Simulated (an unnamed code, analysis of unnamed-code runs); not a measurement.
# Calculated records

### Moving an added hole between O sites in GdClO (P4/nmm)

The cell holds 48 atoms: 16 Gd, 16 Cl and 16 O. Cell: a = 7.857 Å, b = 7.857 Å, c = 13.261 Å, α = 90.0°, β = 90.0°, γ = 90.0°. It derives from GdClO (space group P4/nmm). Nearest the centre at fractional (0.250, 0.500, 0.500): Gd20 at 1.28 Å, O24 at 1.91 Å, O12 at 1.92 Å, O47 at 1.96 Å, O23 at 1.98 Å, Cl15 at 2.46 Å, Gd37 at 2.98 Å, Gd25 at 2.98 Å. The cell carries charge +1.

- method: plane-wave PAW DFT, PBEsol+U; relaxation of all atoms of a supercell at fixed charge in a uniform background; PAW set soft_1 (and 3 further levels or steps)
- program: the unnamed code and analysis of the unnamed code runs 0.2.0
- settings of one run: cutoff 420 eV, 1×1×1 k-mesh, smearing width 0.01 eV, sites (46, 22), host order antiferromagnetic in the unit cell, high spin, PAW set soft 1, cell from the host's, relaxed in a run of its own, Hubbard terms Gd f U_eff 6 eV; O p U_eff 5 eV
- cost: 14 runs, 7.8 min in all on 8 threads of Arm Neoverse V1, shared host (the runs of this entry)
- notes: In doubt: warnings of the run leave room for a lower electronic state (unnamed code), so energies may not be the lowest and differences between runs may mislead. The cell carries charge +1 in a uniform background. The run is spin-polarised, with a total moment of 1.00 μB a cell (absolute 114.37). One k-point samples the zone, so gaps and level spacings can miss the band edges. A straight line need not be the lowest path, so the true barrier at this U can be lower, or higher if the ends can still break their symmetry. The magnetic order was assumed and need not be the ground state. The total moment is locked, so a carrier of the other spin direction was not tried. Limits: sampling at the zone centre alone can move energies of charged and open-shell states by tenths of an eV or more in cells of this size; the images are only 7.9 Å apart; gap and trapping depend on the U chosen (Gd f 6.0 eV, O p 5.0 eV); spin–orbit coupling, which can matter with heavy atoms, is left out.
- barrier forward: 0.30 eV
- barrier backward: 0.30 eV
- distance of the two sites without the carrier: 3.93 Å
- carrier at the midpoint: on one site

On this line the hole must cross 0.30 eV to hop 3.93 Å; both ends have the same energy within 0.005 eV. At the midpoint the lowest state found keeps the carrier on one site.

[Hosts, paths, dates, database ids (printed as entryN), source tags and the programs' standing remarks are cut or masked in the printed files.]
